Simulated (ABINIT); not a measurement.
# BAs (F-43m): G0W0 in ABINIT against the k mesh, part 2 of 2

How does the gap of BAs (F-43m) converge in the k mesh?

ABINIT 10.8.3; LDA and many-body steps on it, plane waves. Known limits of the many-body steps: not at the basis limit; exchange with frozen shells missing; no spin-orbit coupling; coarse k mesh.

So far. Step 4 (Empty states on the mesh, 6×6×6 mesh, 33 bands): On this mesh the gap is 1.245 eV. Step 5 (Screening, 2×2×2 mesh, 29 bands, screening to 130.6 eV): Local fields lower ε∞ by 13 %. On a Γ-centred mesh this coarse the value itself is usually too large, while a short band sum pulls it down.

### Step 8. 4×4×4

The self-energy is evaluated for the states that the input lists, and the levels follow from it, in one-shot runs by the linearised quasiparticle equation.

This step: G0W0 on LDA, plane waves, norm-conserving pseudopotentials.

The input, run.abi:

```
acell 3*1.0 Angstrom
rprim 
  -0.000000000000 2.388500000000 2.388500000000
  2.388500000000 -0.000000000000 2.388500000000
  2.388500000000 2.388500000000 -0.000000000000
ntypat 2
znucl 5 33
natom 2
typat 1 2
xred 
  0.000000000000 0.000000000000 0.000000000000
  0.250000000000 0.250000000000 0.250000000000
pp_dirpath "pseudos"
pseudos "B.upf, As.upf"
ecut 34
ngkpt 4 4 4
nshiftk 1
shiftk 0 0 0
kptopt 1
chksymbreak 0
istwfk *1
occopt 1
irdwfk 1
optdriver 4
nband 29
gwcalctyp 0
ecutsigx 34
symsigma 1
nkptgw 2
kptgw 
  0.0000000000 0.0000000000 0.0000000000
  0.5000000000 0.5000000000 0.0000000000
bdgw 
  7 12
  8 11
ecuteps 4.8
irdscr 1
ppmodel 1
indata_prefix "in"
outdata_prefix "out"
tmpdata_prefix "tmp"
```

Launch:

```sh
$ OMP_NUM_THREADS=1 mpirun -n 4 abinit run.abi > log
```

Numbers of over 12 decimals in the logs are rounded to 6 here.

Output:

```text
.Version 10.8.3 of ABINIT. v10.8.2 released Aug 2026.

 Symmetries : space group F-4 3 m (#216); Bravais cF (face-center cubic)
[... echo of the input left out ...]
== DATASET  1 ==================================================================
-   mpi_nproc: 4, omp_nthreads: 1 (-1 if OMP is not activated)

--- !DatasetInfo
iteration_state: {dtset: 1, }
dimensions: {natom: 2, nkpt: 8, mband: 29, nsppol: 1, nspinor: 1, nspden: 1, mpw: 1807, }
cutoff_energies: {ecut:  34.0, pawecutdg:  -1.0, }
electrons: {nelect:   1.80000000E+01, charge:   0.00000000E+00, occopt:   1.00000000E+00, tsmear:   1.00000000E-02, }

 SIGMA: Calculation of the GW corrections

 Based on a program developped by R.W. Godby, V. Olevano, G. Onida, and L. Reining.
 Incorporated in ABINIT by V. Olevano, G.-M. Rignanese, and M. Torrent.
.Using double precision arithmetic ; gwpc =  8

[... cell and pseudopotentials left out ...]
--------------------------------------------------------------------------------

 ==== K-mesh for the wavefunctions ====
 Number of points in the irreducible wedge :     8
[... list of points left out ...]
 Together with 24 symmetry operations and time-reversal symmetry
 yields    64 points in the full Brillouin Zone.

 ==== Q-mesh for screening function ====
 Number of points in the irreducible wedge :     8
[... list of points left out ...]
 Together with 24 symmetry operations and time-reversal symmetry
 yields    64 points in the full Brillouin Zone.

 vcoul_init : cutoff-mode = AUXILIARY_FUNCTION
 q-points for optical limit:   1
     1)      0.000010    0.000020    0.000030
 setmesh: FFT mesh size selected  =    36x   36x   36
          total number of points  =        46656

 Number of electrons calculated from density =   18.0000; Expected =   18.0000
[...]
number of omega for Sigma on real axis              0
 max omega for Sigma on real axis  [eV]           0.00
 zcut for avoiding poles [eV]                     0.10

 EPSILON^-1 parameters (SCR file):
 dimension of the eps^-1 matrix on file             89
 dimension of the eps^-1 matrix used                89
 number of plane-waves for wavefunctions          1807
 number of bands                                    29
 number of q-points in IBZ                           8
 number of frequencies                               2
 number of real frequencies                          1
 number of imag frequencies                          1

 matrix elements of self-energy operator (all in [eV])

 Perturbative Calculation

--- !SelfEnergy_ee
iteration_state: {dtset: 1, }
kpoint     : [   0.000,    0.000,    0.000, ]
spin       : 1
KS_gap     :    3.265
QP_gap     :    4.120
Delta_QP_KS:    0.856
data: !SigmaeeData |
     Band     E0 <VxcDFT>   SigX SigC(E0)      Z dSigC/dE  Sig(E)    E-E0       E
        7   6.440 -13.886 -15.788   1.817   0.807  -0.238 -13.955  -0.069   6.371
        8   6.440 -13.886 -15.788   1.817   0.807  -0.238 -13.955  -0.069   6.371
        9   6.440 -13.886 -15.788   1.817   0.807  -0.238 -13.955  -0.069   6.371
[...]
--- !SelfEnergy_ee
iteration_state: {dtset: 1, }
kpoint     : [   0.500,    0.500,    0.000, ]
spin       : 1
KS_gap     :    5.421
QP_gap     :    6.670
Delta_QP_KS:    1.249
data: !SigmaeeData |
     Band     E0 <VxcDFT>   SigX SigC(E0)      Z dSigC/dE  Sig(E)    E-E0       E
[...]
10   7.792 -11.361  -6.620  -3.725   0.821  -0.218 -10.527   0.834   8.626
       11   7.889 -11.104  -6.492  -3.707   0.817  -0.223 -10.365   0.739   8.628

== END DATASET(S) ==============================================================
================================================================================

 -outvars: echo values of variables after computation  --------
           etotal      0.0000000000E+00
            nband          29
             nkpt           8
          spgroup         216
 [... the other variables as echoed above ...]

 Calculation completed.
```

Wall time 2.9 s (4 MPI ranks of Arm Neoverse V1, shared host); peak memory 0.12 GiB.

Numbers from this step:

| Item | Value |
| --- | --- |
| G0W0 gap on the points computed | 2.255 eV |
| starting gap on the mesh | 1.351 eV |
| k of the valence top | 0, 0, 0 |
| k of the conduction bottom | 0.5, 0.5, 0 |
| Z at the valence top | 0.807 |
| Z at the conduction bottom | 0.821 |
| least direct G0W0 gap on the computed points | 4.120 eV |

The gap on the mesh goes from 1.35 eV to 2.25 eV, a correction of +0.90 eV.

### Step 9. Screening, 6×6×6 mesh, 29 bands, screening to 130.6 eV

This step: RPA screening on LDA, plane waves, norm-conserving pseudopotentials.

run.abi, as its differences from that of step 8:

```diff
@@ -15,3 +15,3 @@
 ecut 34
-ngkpt 4 4 4
+ngkpt 6 6 6
 nshiftk 1
@@ -23,17 +23,8 @@
 irdwfk 1
-optdriver 4
+optdriver 3
 nband 29
-gwcalctyp 0
-ecutsigx 34
-symsigma 1
-nkptgw 2
-kptgw 
-  0.0000000000 0.0000000000 0.0000000000
-  0.5000000000 0.5000000000 0.0000000000
-bdgw 
-  7 12
-  8 11
 ecuteps 4.8
-irdscr 1
-ppmodel 1
+inclvkb 2
+awtr 1
+symchi 1
 indata_prefix "in"
```

Output:

```text
.Version 10.8.3 of ABINIT. v10.8.2 released Aug 2026.

 Symmetries : space group F-4 3 m (#216); Bravais cF (face-center cubic)
[... echo of the input left out ...]
== DATASET  1 ==================================================================
-   mpi_nproc: 4, omp_nthreads: 1 (-1 if OMP is not activated)

--- !DatasetInfo
iteration_state: {dtset: 1, }
dimensions: {natom: 2, nkpt: 16, mband: 29, nsppol: 1, nspinor: 1, nspden: 1, mpw: 1807, }
cutoff_energies: {ecut:  34.0, pawecutdg:  -1.0, }
[...]
--------------------------------------------------------------------------------
[... chi0 elements left out ...]
 For q-point:  0.000010 0.000020 0.000030
  dielectric constant =  10.5624
  dielectric constant without local fields =  11.6056

  Average fulfillment of the sum rule on Im[epsilon] for q-point    1 :     31.16  [%]
[... wings left out ...]
  q-point number  2        q = ( 0.166667, 0.000000, 0.000000) [r.l.u.]
--------------------------------------------------------------------------------
[... chi0 elements left out ...]
  Average fulfillment of the sum rule on Im[epsilon] for q-point    2 :     50.77  [%]

 [... 14 further q-points ...]
```

Elapsed: 20 s, on 4 MPI ranks; peak memory 0.51 GiB; 79 s of CPU time.

Numbers from this step:

| Item | Value |
| --- | --- |
| ε∞ with local fields, on this mesh, along the program's q direction | 10.56 |
| the same without local fields | 11.61 |
| plasma frequency | 30.18 eV |
| plane waves in the screening matrix | 89 |

### Step 10. 6×6×6

This step: G0W0 on LDA, plane waves, norm-conserving pseudopotentials.

run.abi, as its differences from that of step 9:

```diff
@@ -23,8 +23,17 @@
 irdwfk 1
-optdriver 3
+optdriver 4
 nband 29
+gwcalctyp 0
+ecutsigx 34
+symsigma 1
+nkptgw 2
+kptgw 
+  0.0000000000 0.0000000000 0.0000000000
+  0.3333333333 0.3333333333 0.0000000000
+bdgw 
+  7 12
+  8 11
 ecuteps 4.8
-inclvkb 2
-awtr 1
-symchi 1
+irdscr 1
+ppmodel 1
 indata_prefix "in"
```

Output:

```text
.Version 10.8.3 of ABINIT. v10.8.2 released Aug 2026.

 Symmetries : space group F-4 3 m (#216); Bravais cF (face-center cubic)
[... echo of the input left out ...]
== DATASET  1 ==================================================================
-   mpi_nproc: 4, omp_nthreads: 1 (-1 if OMP is not activated)

--- !DatasetInfo
iteration_state: {dtset: 1, }
dimensions: {natom: 2, nkpt: 16, mband: 29, nsppol: 1, nspinor: 1, nspden: 1, mpw: 1807, }
cutoff_energies: {ecut:  34.0, pawecutdg:  -1.0, }
[...]
Band     E0 <VxcDFT>   SigX SigC(E0)      Z dSigC/dE  Sig(E)    E-E0       E
[...]
10   7.685 -11.606  -7.289  -3.384   0.816  -0.225 -10.845   0.761   8.446
       11   9.537 -11.143  -6.122  -4.002   0.815  -0.226 -10.312   0.831  10.368

== END DATASET(S) ==============================================================
================================================================================

 -outvars: echo values of variables after computation  --------
           etotal      0.0000000000E+00
            nband          29
             nkpt          16
          spgroup         216
 [... the other variables as echoed above ...]

 Calculation completed.
```

It took 4.3 s on 4 MPI ranks; peak memory 0.4 GiB; 17 s of CPU time.

Numbers from this step:

- G0W0 gap on the points computed: 2.115 eV
- starting gap on the mesh: 1.245 eV
- k of the valence top: 0, 0, 0
- k of the conduction bottom: 0.3333, 0.3333, 0
- least direct G0W0 gap on the computed points: 4.136 eV

Against the run before, the gap moves by −0.140 eV.

### Step 11. Side by side

Times are wall times on 4 MPI ranks of Arm Neoverse V1, shared host, good to a factor of about two. A run's time includes the screening step that it read.

```tsv
run	mesh	bands	screening cutoff (eV)	DFT gap (eV)	gap on the mesh (eV)	direct (eV)	ε∞ used	time
2×2×2	2×2×2	29	130.6	1.352	2.190	4.134	29.92	4.8 s
4×4×4	4×4×4	29	130.6	1.351	2.255	4.120	14.08	7.3 s
6×6×6	6×6×6	29	130.6	1.245	2.115	4.136	10.56	24 s
```

### Step 12. Outcome

- 2×2×2: 2.190 eV
- 4×4×4: 2.255 eV
- 6×6×6: 2.115 eV
- known limits: not at the basis limit; exchange with frozen shells missing; no spin-orbit coupling; coarse k mesh

What this shows: The setting moved: k mesh. From 2×2×2 to 6×6×6 the gap moves by −0.08 eV, for 5.1 times the time, not steadily: it passes through 2.25 eV. The last step still moves it by −0.140 eV. Bands and screening cutoff are coupled, so a series along one setting does not show full convergence. Bands and cutoff are finite, so the gap is not at the basis limit. The miss can reach some tenths of an eV and take either sign; the mesh is an error of its own. In the G0W0 runs levels were corrected at 2 k points alone, so a gap called «on the mesh» is the least over those, and an edge elsewhere would be missed. The 2×2×2 mesh is coarse for this cell, which bears on the long-range parts of exchange and screening. The norm-conserving file of at least one element keeps a d shell over frozen s and p shells of the same row. Exchange with those shells is missing from the self-energy, an error of 0.3 to 0.9 eV in cases checked, whose sign depends on which edge lies on those atoms. The many-body steps are scalar-relativistic: spin-orbit coupling is not in them.

[Paths, hosts, dates, memory and timing lines, banners, echoed tables and standing remarks are left out of the program output.]

[Logs are printed without paths, hosts, clocks, repeated set-up lines and the standing remarks that a program may print on its own settings, such as how far it seeks lower states.]

[Runs of the session that timed out or met a known fault of the program may be left out.]

[Hosts, paths, dates, database ids (printed as entryN), source tags and the programs' standing remarks are cut or masked in the printed files.]

[G0W0 gaps are taken among the corrected bands and points alone; a level outside them can change the order at an edge.]

[Where the unnamed code stands beside ABINIT at settings called matched, ABINIT's density can come from a denser mesh and the files from another edition; pairs whose starting gaps differed by over 0.03 eV were left out, so agreement reads better than it is.]
